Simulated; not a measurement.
# Preparing AlN (P6_3mc) as a host crystal, part 3 of 3

Aim: the runs on the perfect crystal AlN (P6_3mc) that a defect calculation needs first.

Plane-wave PAW DFT, r2SCAN; relaxation of the host's cell and atoms (the session's first sound run).

So far: The starting structure; Host cell relaxation; Defect free supercell relaxed from its symmetric sites.

## 4. Defect free supercell relaxed from displaced atoms

This step: plane-wave PAW DFT, r2SCAN; relaxation of the defect-free supercell from random displacements, a test of the host's stability.

File pristine.rattled/input.yaml:

```yaml
crystal:
  lattice:
    - [9.3202209214, 5.3810320579, 0.0]
    - [-9.3202209214, 5.3810320579, 0.0]
    - [0.0, 0.0, 9.9569092595]
  atoms:
    - { symbol: Al, position: [0.0, 0.1666666666, 0.2485912109] }
    - { symbol: Al, position: [0.1666666666, 0.0, 0.2485912109] }
    - { symbol: Al, position: [0.3333333334, 0.3333333334, 0.2485912109] }
    - { symbol: Al, position: [0.0, 0.3333333334, 0.4985912109] }
    - { symbol: Al, position: [0.1666666666, 0.1666666666, 0.4985912109] }
    - { symbol: Al, position: [0.3333333334, 0.0, 0.4985912109] }
    - { symbol: "N", position: [0.0, 0.3333333334, 0.1894087891] }
    - { symbol: "N", position: [0.1666666666, 0.1666666666, 0.1894087891] }
    - { symbol: "N", position: [0.3333333334, 0.0, 0.1894087891] }
    - { symbol: "N", position: [0.0, 0.1666666666, 0.4394087891] }
    - { symbol: "N", position: [0.1666666666, 0.0, 0.4394087891] }
    - { symbol: "N", position: [0.3333333334, 0.3333333334, 0.4394087891] }
    - { symbol: Al, position: [0.0, 0.1666666666, 0.7485912109] }
    - { symbol: Al, position: [0.1666666666, 0.0, 0.7485912109] }
    - { symbol: Al, position: [0.3333333334, 0.3333333334, 0.7485912109] }
    - { symbol: Al, position: [0.0, 0.3333333334, 0.9985912109] }
    - { symbol: Al, position: [0.1666666666, 0.1666666666, 0.9985912109] }
    - { symbol: Al, position: [0.3333333334, 0.0, 0.9985912109] }
    - { symbol: "N", position: [0.0, 0.3333333334, 0.6894087891] }
    - { symbol: "N", position: [0.1666666666, 0.1666666666, 0.6894087891] }
    - { symbol: "N", position: [0.3333333334, 0.0, 0.6894087891] }
    - { symbol: "N", position: [0.0, 0.1666666666, 0.9394087891] }
    - { symbol: "N", position: [0.1666666666, 0.0, 0.9394087891] }
    - { symbol: "N", position: [0.3333333334, 0.3333333334, 0.9394087891] }
    - { symbol: Al, position: [0.0, 0.6666666666, 0.2485912109] }
    - { symbol: Al, position: [0.1666666666, 0.5, 0.2485912109] }
    - { symbol: Al, position: [0.3333333334, 0.8333333333, 0.2485912109] }
    - { symbol: Al, position: [0.0, 0.8333333333, 0.4985912109] }
    - { symbol: Al, position: [0.1666666666, 0.6666666666, 0.4985912109] }
    - { symbol: Al, position: [0.3333333334, 0.5, 0.4985912109] }
    - { symbol: "N", position: [0.0, 0.8333333333, 0.1894087891] }
    - { symbol: "N", position: [0.1666666666, 0.6666666666, 0.1894087891] }
    - { symbol: "N", position: [0.3333333334, 0.5, 0.1894087891] }
    - { symbol: "N", position: [0.0, 0.6666666666, 0.4394087891] }
    - { symbol: "N", position: [0.1666666666, 0.5, 0.4394087891] }
    - { symbol: "N", position: [0.3333333334, 0.8333333333, 0.4394087891] }
    - { symbol: Al, position: [0.0, 0.6666666666, 0.7485912109] }
    - { symbol: Al, position: [0.1666666666, 0.5, 0.7485912109] }
    - { symbol: Al, position: [0.3333333334, 0.8333333333, 0.7485912109] }
    - { symbol: Al, position: [0.0, 0.8333333333, 0.9985912109] }
    - { symbol: Al, position: [0.1666666666, 0.6666666666, 0.9985912109] }
    - { symbol: Al, position: [0.3333333334, 0.5, 0.9985912109] }
    - { symbol: "N", position: [0.0, 0.8333333333, 0.6894087891] }
    - { symbol: "N", position: [0.1666666666, 0.6666666666, 0.6894087891] }
    - { symbol: "N", position: [0.3333333334, 0.5, 0.6894087891] }
    - { symbol: "N", position: [0.0, 0.6666666666, 0.9394087891] }
    - { symbol: "N", position: [0.1666666666, 0.5, 0.9394087891] }
    - { symbol: "N", position: [0.3333333334, 0.8333333333, 0.9394087891] }
    - { symbol: Al, position: [0.5, 0.1666666666, 0.2485912109] }
    - { symbol: Al, position: [0.6666666666, 0.0, 0.2485912109] }
    - { symbol: Al, position: [0.8333333333, 0.3333333334, 0.2485912109] }
    - { symbol: Al, position: [0.5, 0.3333333334, 0.4985912109] }
    - { symbol: Al, position: [0.6666666666, 0.1666666666, 0.4985912109] }
    - { symbol: Al, position: [0.8333333333, 0.0, 0.4985912109] }
    - { symbol: "N", position: [0.5, 0.3333333334, 0.1894087891] }
    - { symbol: "N", position: [0.6666666666, 0.1666666666, 0.1894087891] }
    - { symbol: "N", position: [0.8333333333, 0.0, 0.1894087891] }
    - { symbol: "N", position: [0.5, 0.1666666666, 0.4394087891] }
    - { symbol: "N", position: [0.6666666666, 0.0, 0.4394087891] }
    - { symbol: "N", position: [0.8333333333, 0.3333333334, 0.4394087891] }
    - { symbol: Al, position: [0.5, 0.1666666666, 0.7485912109] }
    - { symbol: Al, position: [0.6666666666, 0.0, 0.7485912109] }
    - { symbol: Al, position: [0.8333333333, 0.3333333334, 0.7485912109] }
    - { symbol: Al, position: [0.5, 0.3333333334, 0.9985912109] }
    - { symbol: Al, position: [0.6666666666, 0.1666666666, 0.9985912109] }
    - { symbol: Al, position: [0.8333333333, 0.0, 0.9985912109] }
    - { symbol: "N", position: [0.5, 0.3333333334, 0.6894087891] }
    - { symbol: "N", position: [0.6666666666, 0.1666666666, 0.6894087891] }
    - { symbol: "N", position: [0.8333333333, 0.0, 0.6894087891] }
    - { symbol: "N", position: [0.5, 0.1666666666, 0.9394087891] }
    - { symbol: "N", position: [0.6666666666, 0.0, 0.9394087891] }
    - { symbol: "N", position: [0.8333333333, 0.3333333334, 0.9394087891] }
    - { symbol: Al, position: [0.5, 0.6666666666, 0.2485912109] }
    - { symbol: Al, position: [0.6666666666, 0.5, 0.2485912109] }
    - { symbol: Al, position: [0.8333333333, 0.8333333333, 0.2485912109] }
    - { symbol: Al, position: [0.5, 0.8333333333, 0.4985912109] }
    - { symbol: Al, position: [0.6666666666, 0.6666666666, 0.4985912109] }
    - { symbol: Al, position: [0.8333333333, 0.5, 0.4985912109] }
    - { symbol: "N", position: [0.5, 0.8333333333, 0.1894087891] }
    - { symbol: "N", position: [0.6666666666, 0.6666666666, 0.1894087891] }
    - { symbol: "N", position: [0.8333333333, 0.5, 0.1894087891] }
    - { symbol: "N", position: [0.5, 0.6666666666, 0.4394087891] }
    - { symbol: "N", position: [0.6666666666, 0.5, 0.4394087891] }
    - { symbol: "N", position: [0.8333333333, 0.8333333333, 0.4394087891] }
    - { symbol: Al, position: [0.5, 0.6666666666, 0.7485912109] }
    - { symbol: Al, position: [0.6666666666, 0.5, 0.7485912109] }
    - { symbol: Al, position: [0.8333333333, 0.8333333333, 0.7485912109] }
    - { symbol: Al, position: [0.5, 0.8333333333, 0.9985912109] }
    - { symbol: Al, position: [0.6666666666, 0.6666666666, 0.9985912109] }
    - { symbol: Al, position: [0.8333333333, 0.5, 0.9985912109] }
    - { symbol: "N", position: [0.5, 0.8333333333, 0.6894087891] }
    - { symbol: "N", position: [0.6666666666, 0.6666666666, 0.6894087891] }
    - { symbol: "N", position: [0.8333333333, 0.5, 0.6894087891] }
    - { symbol: "N", position: [0.5, 0.6666666666, 0.9394087891] }
    - { symbol: "N", position: [0.6666666666, 0.5, 0.9394087891] }
    - { symbol: "N", position: [0.8333333333, 0.8333333333, 0.9394087891] }
basis:
  ecutwfc: 500
  xc_grid: 2
hamiltonian:
  xc: r2scan
kpoints:
  mp_grid: { grid: [1, 1, 1] }
scf:
  occupations: { method: fermi_dirac, width: 0.01 }
  max_iter: 80
output:
  forces: true
relax:
  f_tol: 0.01
  max_steps: 120
  random_displacement: { amplitude: 0.08, seed: 57 }
checkpoint:
  write: "../pristine.rattled.run"
  compress: false
  write_wavefunctions: false
  write_every: 100000
```

Launch:

```bash
$ dft run input.yaml --threads 4 --pin off --max-ram 7536MiB --backend cpu --events-out ev --progress --plain --runs-dir out
```

Numbers of over 12 decimals in the logs are rounded to 6 here.

Output:

```text
[...]
Crystal: 96 atoms, lattice volume = 998.726 Å³
Basis set: ecut = 500 eV, 25387 PW (Γ), exchange–correlation on 160×160×150 points (8 copies of the dense FFT grid, shifted against one another)
Bands: 288, of which v1, the nominal top of the filled ones, is band 192 counted from 1 (191 counted from 0)
Symmetry: 1 space group operations
k-points: 1
[...]
SCF iter   1: F=—  HF=-44556.296680 eV  |F-HF|=—  |Δ(HF+E_count)|=         —  Δρ=7.04e-3  dr2=5.55e-1  dr2_τ=7.76e0  ethr=1.77e-3  ⟨swp⟩=6.0  Hψ=1327  notcnv=0  defer=46
[...]
SCF iter   7: F=-44559.673957 eV  HF=-44559.673957 eV  |F-HF|=2.35e-8  |Δ(HF+E_count)|=   2.20e-7  Δρ=7.29e-6  dr2=4.50e-7  dr2_τ=3.58e-8  ethr=6.51e-10  ⟨swp⟩=4.0  Hψ=618  notcnv=0
SCF 1 converged in 7 iterations: F = -44559.673957 eV  dr2 = 4.50e-7
[...]
relax step   1: F+E_penalty+E_count = -44559.67395683 eV  Δ(F+E_penalty+E_count) = +0.000e0 eV  max|allowed force component| = 4.280e0 eV/Å  Δτ_max = 0.0000 Å  (7 SCF iters, dr2 threshold 2.50e-6 eV, accepted)
[...]
relax step   2: F+E_penalty+E_count = -44564.69447878 eV  Δ(F+E_penalty+E_count) = -5.021e0 eV  max|allowed force component| = 2.006e0 eV/Å  Δτ_max = 0.0964 Å  (6 SCF iters, dr2 threshold 1.00e-4 eV, accepted)
relax step   3: F+E_penalty+E_count = -44566.90078838 eV  Δ(F+E_penalty+E_count) = -2.206e0 eV  max|allowed force component| = 3.980e-2 eV/Å  Δτ_max = 0.0854 Å  (6 SCF iters, dr2 threshold 1.00e-4 eV, accepted)
relax step   4: F+E_penalty+E_count = -44566.90079054 eV  Δ(F+E_penalty+E_count) = -2.156e-6 eV  max|allowed force component| = 3.979e-2 eV/Å  Δτ_max = 0.0000 Å  (4 SCF iters, accepted)
relax step   5: F+E_penalty+E_count = -44566.90153205 eV  Δ(F+E_penalty+E_count) = -7.415e-4 eV  max|allowed force component| = 6.331e-3 eV/Å  Δτ_max = 0.0028 Å  (5 SCF iters, accepted)
SCF iter   1: F=—  HF=-44566.901555 eV  |F-HF|=—  |Δ(HF+E_count)|=         —  Δρ=3.12e-5  dr2=9.91e-6  dr2_τ=4.38e-6  ethr=1.87e-8  ⟨swp⟩=2.0  Hψ=455  notcnv=0  defer=21
[...]
SCF iter   4: F=-44566.901553 eV  HF=-44566.901553 eV  |F-HF|=5.27e-9  |Δ(HF+E_count)|=   7.79e-8  Δρ=8.02e-7  dr2=1.42e-8  dr2_τ=6.58e-10  ethr=2.60e-11  ⟨swp⟩=2.0  Hψ=752  notcnv=0
SCF 6 converged in 4 iterations: F = -44566.901553 eV  dr2 = 1.42e-8
relax step   6: F+E_penalty+E_count = -44566.90155314 eV  Δ(F+E_penalty+E_count) = -2.109e-5 eV  max|allowed force component| = 1.836e-3 eV/Å  Δτ_max = 0.0003 Å  (4 SCF iters, accepted)
[...]
SCF iter   2: F=-44566.901553 eV  HF=-44566.901553 eV  |F-HF|=1.43e-9  |Δ(HF+E_count)|=  4.87e-10  Δρ=5.32e-7  dr2=5.63e-9  dr2_τ=1.16e-10  ethr=3.68e-12  ⟨swp⟩=2.0  Hψ=484  notcnv=0
SCF 7 converged in 2 iterations: F = -44566.901553 eV  dr2 = 5.63e-9
SCF converged after 2 iterations
Free energy (F): -44566.901553 eV
[...]
Internal energy: -44566.901553 eV  (E = F + TS)
E sigma→0 (E₀):  -44566.901553 eV
Fermi energy:    9.374046 eV
[...]
--- Forces (eV/Å), atoms counted from 1 ---
  atom   1  Al     0.00002301    -0.00008789     0.00163928
  atom   2  Al    -0.00010838    -0.00005364     0.00188249
  atom   3  Al    -0.00015223    -0.00001905     0.00151406
  atom   4  Al    -0.00007175     0.00018463    -0.00123468
  atom   5  Al     0.00019547     0.00011256    -0.00133028
  atom   6  Al    -0.00012631    -0.00007173    -0.00134316
  atom   7  N      0.00008205     0.00022935     0.00029990
  atom   8  N      0.00014434    -0.00005958     0.00020939
  atom   9  N     -0.00000777    -0.00011529     0.00025622
  atom  10  N      0.00001482    -0.00006623    -0.00003133
  atom  11  N      0.00002952     0.00003948    -0.00005003
  atom  12  N      0.00011769     0.00005344     0.00016758
  atom  13  Al     0.00007568     0.00006095     0.00155998
  atom  14  Al    -0.00009229    -0.00000363     0.00140030
  atom  15  Al    -0.00005746     0.00001427     0.00155750
  atom  16  Al    -0.00014087     0.00000298    -0.00141339
  atom  17  Al    -0.00008938     0.00036400    -0.00136670
  atom  18  Al     0.00002307     0.00001422    -0.00128668
  atom  19  N     -0.00009998    -0.00012096     0.00029806
  atom  20  N      0.00002513    -0.00001573     0.00023705
  atom  21  N     -0.00007446    -0.00022899     0.00029670
  atom  22  N      0.00004000    -0.00017235     0.00011534
  atom  23  N      0.00012888    -0.00000935     0.00006305
  atom  24  N      0.00010640    -0.00004829     0.00003889
  atom  25  Al     0.00007457    -0.00014878     0.00192856
  atom  26  Al    -0.00002291    -0.00007256     0.00173932
  atom  27  Al     0.00007238    -0.00001688     0.00155726
  atom  28  Al     0.00012657     0.00001723    -0.00124283
  atom  29  Al    -0.00001694    -0.00030821    -0.00127247
  atom  30  Al     0.00001540     0.00003020    -0.00164757
  atom  31  N      0.00005805     0.00015664     0.00021959
  atom  32  N     -0.00000689     0.00009941     0.00020731
  atom  33  N     -0.00005920    -0.00016078     0.00024586
  atom  34  N     -0.00001855     0.00010125    -0.00002707
  atom  35  N      0.00002817     0.00000430    -0.00005110
  atom  36  N     -0.00004537     0.00007144    -0.00019174
  atom  37  Al     0.00004121     0.00000869     0.00146928
  atom  38  Al     0.00016320     0.00003718     0.00149190
  atom  39  Al     0.00006607     0.00018870     0.00171073
  atom  40  Al    -0.00007746    -0.00011076    -0.00131250
[...]
atom  85  Al    -0.00005337     0.00003142     0.00166142
  atom  86  Al    -0.00002177    -0.00012870     0.00156353
  atom  87  Al     0.00005732     0.00003479     0.00180315
  atom  88  Al     0.00013349     0.00007717    -0.00140351
  atom  89  Al    -0.00015577    -0.00008172    -0.00155931
  atom  90  Al     0.00000624    -0.00009000    -0.00116354
  atom  91  N      0.00001681    -0.00013007     0.00029257
  atom  92  N     -0.00002441    -0.00007511     0.00021934
  atom  93  N     -0.00001933     0.00018167     0.00020861
  atom  94  N      0.00002677    -0.00008830    -0.00005244
  atom  95  N      0.00003055     0.00000705     0.00000965
  atom  96  N     -0.00010574    -0.00003838     0.00002779
  max |Σ_I F_I| component: 1.18e-2 eV/Å
--- Relaxed structure (6 steps of the walk, 6 accepted, 0 SCFs on fresh bases) ---
  F+E_penalty+E_count = -44566.90155314 eV   max|allowed force component| = 1.836e-3 eV/Å
  atoms:
    - { symbol: Al, position: [-0.000217, 0.166746, 0.249086] }
    - { symbol: Al, position: [0.166450, 7.963396486390661e-5, 0.249084] }
    - { symbol: Al, position: [0.333116, 0.333413, 0.249087] }
    - { symbol: Al, position: [-0.000217, 0.333413, 0.499141] }
    - { symbol: Al, position: [0.166448, 0.166746, 0.499141] }
    - { symbol: Al, position: [0.333118, 7.994705026856397e-5, 0.499141] }
    - { symbol: N, position: [-0.000218, 0.333413, 0.190000] }
    - { symbol: N, position: [0.166448, 0.166745, 0.190000] }
    - { symbol: N, position: [0.333119, 8.005017356887967e-5, 0.190000] }
    - { symbol: N, position: [-0.000217, 0.166745, 0.439979] }
    - { symbol: N, position: [0.166449, 7.982159098809949e-5, 0.439978] }
    - { symbol: N, position: [0.333117, 0.333414, 0.439979] }
    - { symbol: Al, position: [-0.000218, 0.166746, 0.749086] }
    - { symbol: Al, position: [0.166450, 7.893773417981531e-5, 0.749086] }
    - { symbol: Al, position: [0.333117, 0.333413, 0.749087] }
    - { symbol: Al, position: [-0.000216, 0.333414, 0.999142] }
    - { symbol: Al, position: [0.166448, 0.166745, 0.999141] }
    - { symbol: Al, position: [0.333118, 7.991863978704106e-5, 0.999141] }
    - { symbol: N, position: [-0.000216, 0.333414, 0.690000] }
    - { symbol: N, position: [0.166448, 0.166745, 0.690001] }
    - { symbol: N, position: [0.333119, 7.972591288793462e-5, 0.690000] }
    - { symbol: N, position: [-0.000217, 0.166746, 0.939978] }
    - { symbol: N, position: [0.166449, 7.986656492101063e-5, 0.939978] }
    - { symbol: N, position: [0.333117, 0.333414, 0.939980] }
    - { symbol: Al, position: [-0.000218, 0.666746, 0.249084] }
    - { symbol: Al, position: [0.166450, 0.500080, 0.249086] }
    - { symbol: Al, position: [0.333117, 0.833413, 0.249087] }
    - { symbol: Al, position: [-0.000217, 0.833413, 0.499140] }
    - { symbol: Al, position: [0.166450, 0.666747, 0.499141] }
    - { symbol: Al, position: [0.333117, 0.500080, 0.499144] }
    - { symbol: N, position: [-0.000218, 0.833414, 0.189999] }
    - { symbol: N, position: [0.166448, 0.666745, 0.190000] }
    - { symbol: N, position: [0.333120, 0.500080, 0.190001] }
    - { symbol: N, position: [-0.000218, 0.666744, 0.439978] }
    - { symbol: N, position: [0.166449, 0.500080, 0.439979] }
    - { symbol: N, position: [0.333117, 0.833414, 0.439980] }
    - { symbol: Al, position: [-0.000218, 0.666745, 0.749086] }
    - { symbol: Al, position: [0.166449, 0.500079, 0.749087] }
    - { symbol: Al, position: [0.333116, 0.833412, 0.749086] }
    - { symbol: Al, position: [-0.000216, 0.833414, 0.999140] }
    - { symbol: Al, position: [0.166450, 0.666746, 0.999141] }
    - { symbol: Al, position: [0.333117, 0.500080, 0.999143] }
    - { symbol: N, position: [-0.000217, 0.833413, 0.689999] }
    - { symbol: N, position: [0.166448, 0.666744, 0.690001] }
    - { symbol: N, position: [0.333118, 0.500080, 0.690001] }
    - { symbol: N, position: [-0.000217, 0.666745, 0.939979] }
    - { symbol: N, position: [0.166450, 0.500081, 0.939979] }
    - { symbol: N, position: [0.333118, 0.833415, 0.939979] }
    - { symbol: Al, position: [0.499783, 0.166745, 0.249087] }
    - { symbol: Al, position: [0.666450, 7.954858635988993e-5, 0.249086] }
    - { symbol: Al, position: [0.833116, 0.333413, 0.249087] }
    - { symbol: Al, position: [0.499784, 0.333414, 0.499141] }
    - { symbol: Al, position: [0.666450, 0.166746, 0.499143] }
    - { symbol: Al, position: [0.833117, 7.982765351249865e-5, 0.499142] }
    - { symbol: N, position: [0.499782, 0.333414, 0.190002] }
    - { symbol: N, position: [0.666448, 0.166744, 0.190001] }
    - { symbol: N, position: [0.833118, 7.938936526286078e-5, 0.190001] }
    - { symbol: N, position: [0.499783, 0.166744, 0.439979] }
    - { symbol: N, position: [0.666449, 7.996992076636511e-5, 0.439979] }
    - { symbol: N, position: [0.833117, 0.333413, 0.439980] }
    - { symbol: Al, position: [0.499783, 0.166745, 0.749086] }
    - { symbol: Al, position: [0.666450, 7.8989337401969e-5, 0.749087] }
    - { symbol: Al, position: [0.833116, 0.333413, 0.749085] }
    - { symbol: Al, position: [0.499783, 0.333413, 0.999144] }
    - { symbol: Al, position: [0.666450, 0.166745, 0.999142] }
    - { symbol: Al, position: [0.833118, 7.94884771433968e-5, 0.999142] }
    - { symbol: N, position: [0.499783, 0.333414, 0.690000] }
    - { symbol: N, position: [0.666448, 0.166744, 0.690001] }
    - { symbol: N, position: [0.833118, 7.935121855584537e-5, 0.690000] }
    - { symbol: N, position: [0.499783, 0.166744, 0.939979] }
    - { symbol: N, position: [0.666449, 7.895671343194355e-5, 0.939979] }
    - { symbol: N, position: [0.833118, 0.333415, 0.939979] }
    - { symbol: Al, position: [0.499784, 0.666746, 0.249088] }
    - { symbol: Al, position: [0.666449, 0.500080, 0.249086] }
    - { symbol: Al, position: [0.833117, 0.833413, 0.249087] }
    - { symbol: Al, position: [0.499782, 0.833414, 0.499142] }
    - { symbol: Al, position: [0.666450, 0.666746, 0.499143] }
    - { symbol: Al, position: [0.833117, 0.500079, 0.499142] }
    - { symbol: N, position: [0.499784, 0.833414, 0.190001] }
    - { symbol: N, position: [0.666448, 0.666746, 0.190001] }
    - { symbol: N, position: [0.833117, 0.500079, 0.190000] }
    - { symbol: N, position: [0.499783, 0.666745, 0.439980] }
    - { symbol: N, position: [0.666449, 0.500080, 0.439979] }
    - { symbol: N, position: [0.833118, 0.833414, 0.439979] }
    - { symbol: Al, position: [0.499783, 0.666746, 0.749087] }
    - { symbol: Al, position: [0.666449, 0.500079, 0.749087] }
    - { symbol: Al, position: [0.833117, 0.833413, 0.749085] }
    - { symbol: Al, position: [0.499783, 0.833413, 0.999143] }
    - { symbol: Al, position: [0.666451, 0.666747, 0.999143] }
    - { symbol: Al, position: [0.833117, 0.500080, 0.999140] }
    - { symbol: N, position: [0.499783, 0.833414, 0.690000] }
    - { symbol: N, position: [0.666448, 0.666745, 0.690001] }
    - { symbol: N, position: [0.833117, 0.500078, 0.690000] }
    - { symbol: N, position: [0.499784, 0.666746, 0.939980] }
    - { symbol: N, position: [0.666449, 0.500079, 0.939980] }
    - { symbol: N, position: [0.833119, 0.833414, 0.939978] }
```

Elapsed: 34 s, on 4 threads of Intel Xeon Platinum 8488C (Sapphire Rapids), shared host; peak memory 1.6 GiB.

Relaxation path:

```
step  energy less that of the first step (eV)  largest force component (eV/Å)
   1                                   0.0000                          4.2796
   2                                  -5.0205                          2.0059
   3                                  -7.2268                          0.0398
   4                                  -7.2268                          0.0398
   5                                  -7.2276                          0.0063
   6                                  -7.2276                          0.0018
```

The relaxation ends 75 meV an atom lower than the displaced start, with a largest force component of 0.0018 eV/Å.

## 5. Summary of results

```
primitive cell vectors, lengths                                      : 3.107, 3.107, 4.978 Å
supercell relaxed in its symmetry less the displaced and relaxed one : 0.000 eV
```

What this shows: Step 2: The cell shrank by 0.6 % in volume. Step 4: The energy fell by 7.228 eV from the randomly displaced start; the atoms end within 0.005 Å of the sites as typed, once the mean shift is taken out. The displaced cell ends within 0.01 eV of the symmetric one relaxed in its symmetry, so no lower structure shows in this supercell. All at zero temperature.

[Logs are printed without paths, hosts, clocks, repeated set-up lines and the standing remarks that a program may print on its own settings, such as how far it seeks lower states.]

[Hosts, paths, dates, database ids (printed as entryN), source tags and the programs' standing remarks are cut or masked in the printed files.]

[Runs of the host that timed out are not shown.]

[For some hosts the program warned that the k-mesh of the response run may be too coarse for force constants and the static dielectric constant; such warnings are not always shown.]
